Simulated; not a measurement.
# Moving the knobs of a GW run on CdSe (Cadmoselite)

A base run on CdSe (Cadmoselite), then changed inputs.

Program: an electronic-structure code. Level of theory: G0W0 on PBE, plane waves, PAW; PAW set soft_1. Results are calculated unless marked as measured.

Report form: the programs' logs are mostly left out.

The database entry behind the starting cell differs from later determinations by our own check (inner coordinate of an old entry), so it need not match the best structure at ambient conditions.

**1. Starting point**

The structure is hexagonal, space group P6_3mc (No. 186). Conventional cell: a = 4.300 Å, b = 4.300 Å, c = 7.020 Å, α = 90.00°, β = 90.00°, γ = 120.00°. Nearest to Cd lie 4 Se at 2.61 to 2.70 Å. Se has 4 Cd at 2.61 to 2.70 Å nearest. Farther neighbours and most contacts between anions are not listed.

The cell and positions come from the Crystallography Open Database and are kept as given unless a step says otherwise.

**2. The base run: 6×6×2 mesh, 255 empty bands, screening to 100 eV, PAW set soft_1 files**

Now the one-shot GW correction: screening in the RPA, then the self-energy of the levels asked for. This step takes PAW set soft_1 files.

input.yaml

```yaml
crystal:
  lattice:
    - [4.3, 0.0, 0.0]
    - [-2.15, 3.7239092363, 0.0]
    - [0.0, 0.0, 7.02]
  atoms:
    - { symbol: Cd, position: [0.3333333333, 0.6666666667, 0.0] }
    - { symbol: Cd, position: [0.6666666667, 0.3333333333, 0.5] }
    - { symbol: Se, position: [0.3333333333, 0.6666666667, 0.385] }
    - { symbol: Se, position: [0.6666666667, 0.3333333333, 0.885] }
kpoints:
  mp_grid: { grid: [6, 6, 2] }
hamiltonian:
  xc: pbe
  pseudopotentials: { kind: paw, paw: { folder: soft_1 } }
scf:
  occupations: { method: fixed }
gw:
  n_empty_bands: 255
  ecut_chi: 100
  qp_bands: [v2, c2]
  qp_kpoints: band_edges
  screening: { model: contour_deformation }
```

Launch:

```console
> dft run input.yaml --threads 3 --pin off --max-ram 92160MiB --backend cuda --events-out ev --progress --plain --runs-dir out --devices 1 --max-vram 13GiB
```

Elapsed: 16 s, on 1 × NVIDIA H100 80GB HBM3 (shared by 6 runs) with 3 threads of AMD EPYC 7R13 (Zen 3), shared host; peak memory 1.4 GiB.

This step gave:

| Quantity | Value |
| --- | --- |
| bands summed | 291 |
| RPA ε∞ on this mesh (eigenvalues) | 15.62, 15.62, 15.88 |
| plane waves in the screening matrix | 251 |
| q-points in the mesh | 72 |
| G0W0 gap on the mesh | 1.319 eV |
| k of the valence top | 0, 0, 0 |
| k of the conduction bottom | 0, 0, 0 |
| starting gap on the mesh | 0.7020 eV |
| Z at the valence top | 0.7254 |
| Z at the conduction bottom | 0.7567 |
| least direct G0W0 gap on the computed points | 1.319 eV |

The gap on the mesh goes from 0.70 eV to 1.32 eV, a correction of +0.62 eV. Between the two edge states, bare exchange in place of the xc potential would open the gap by 5.88 eV, and correlation takes back 5.26 eV.

**3. Variant: potentials**

Other atomic data (norm-conserving) test the pseudisation: the cutoff goes from 420 to 1170.09 eV, with the same valence electrons.

This step: G0W0 on PBE, plane waves, norm-conserving pseudopotentials.

Edit input.yaml of step 2 so:

```diff
@@ -14,3 +14,3 @@
   xc: pbe
-  pseudopotentials: { kind: paw, paw: { folder: soft_1 } }
+  pseudopotentials: { kind: nc }
 scf:
```

It took 74 s on 1 × NVIDIA H100 80GB HBM3 (shared by 6 runs) with 3 threads; peak memory 2 GiB; 1.8 min of CPU time.

The G0W0 gap on the mesh is 1.313 eV.

Against the base:

```
setting            base          variant
  files  PAW set soft_1  norm-conserving
```

```
                                    quantity  variant   base
                    starting gap on the mesh    0.702  0.702
                        G0W0 gap on the mesh    1.313  1.319
least direct G0W0 gap on the computed points    1.313  1.319
                        Z at the valence top    0.726  0.725
                  Z at the conduction bottom    0.757  0.757
```

**4. Variant: potentials**

This step: G0W0 on PBE, plane waves, PAW.

Edit input.yaml of step 3 so:

```diff
@@ -14,3 +14,3 @@
   xc: pbe
-  pseudopotentials: { kind: nc }
+  pseudopotentials: { kind: paw, source: dft }
 scf:
```

Wall time 63 s (1 × NVIDIA H100 80GB HBM3 (shared by 6 runs) with 3 threads); peak memory 1.5 GiB.

The G0W0 gap on the mesh is 1.319 eV.

Against the base:

```
setting            base   variant
  files  PAW set soft_1  hard PAW
```

```
                                    quantity  variant   base
                    starting gap on the mesh    0.702  0.702
                        G0W0 gap on the mesh    1.319  1.319
least direct G0W0 gap on the computed points    1.319  1.319
                        Z at the valence top    0.725  0.725
                  Z at the conduction bottom    0.757  0.757
```

**5. Variant: frequency model**

A plasmon pole stands in for the full frequency dependence of the screening; this run shows what that costs in accuracy.

This step: G0W0 on PBE, plane waves, PAW; PAW set soft_1.

Edit input.yaml of step 4 so:

```diff
@@ -14,3 +14,3 @@
   xc: pbe
-  pseudopotentials: { kind: paw, source: dft }
+  pseudopotentials: { kind: paw, paw: { folder: soft_1 } }
 scf:
@@ -22,2 +22,2 @@
   qp_kpoints: band_edges
-  screening: { model: contour_deformation }
+  screening: { model: godby_needs }
```

Wall time 39 s (1 × NVIDIA H100 80GB HBM3 (shared by 6 runs) with 3 threads); peak memory 1.7 GiB.

The G0W0 gap on the mesh is 1.379 eV.

Against the base:

```
        setting                 base       variant
frequency model  contour deformation  plasmon pole
```

```
                                    quantity  variant   base
                    starting gap on the mesh    0.702  0.702
                        G0W0 gap on the mesh    1.379  1.319
least direct G0W0 gap on the computed points    1.379  1.319
                        Z at the valence top    0.793  0.725
                  Z at the conduction bottom    0.818  0.757
```

**6. What came out**

```json
{"base": "1.32 eV, 16 s", "potentials": "1.32 eV, 63 s", "frequency model": "1.38 eV, 39 s"}
```

**Reading.** Potentials: the gap moves by −0.01 eV and the time by a factor of 4.7 (the plane-wave cutoff goes from 420 to 1170.09 eV). Potentials: the gap moves by +0.0005 eV and the time by a factor of 4.0 (the plane-wave cutoff goes from 420 to 580 eV). Frequency model: the gap moves by +0.06 eV and the time by a factor of 2.5. All runs here use a coarse mesh and modest cutoffs; they test settings and are not final values. The 6×6×2 mesh is coarse for this cell (its supercell is 14 Å along the shortest edge). The RPA ε∞ on it, from the PBE start, is 15.62 and 15.88; such meshes misread the long-range screening, most where the gap is narrow. The many-body steps are scalar-relativistic: spin-orbit coupling is not in them.

[Paths, hosts, dates, memory and timing lines, banners, echoed tables and standing remarks are left out of the program output.]

[Logs are printed without paths, hosts, clocks, repeated set-up lines and the standing remarks that a program may print on its own settings, such as how far it seeks lower states.]

[Runs of the session that timed out or met a known fault of the program may be left out.]

[Cells called generated may have been cut or substituted from an entry of the Crystallography Open Database or the Materials Project.]

[Hosts, paths, dates, database ids (printed as entryN), source tags and the programs' standing remarks are cut or masked in the printed files.]
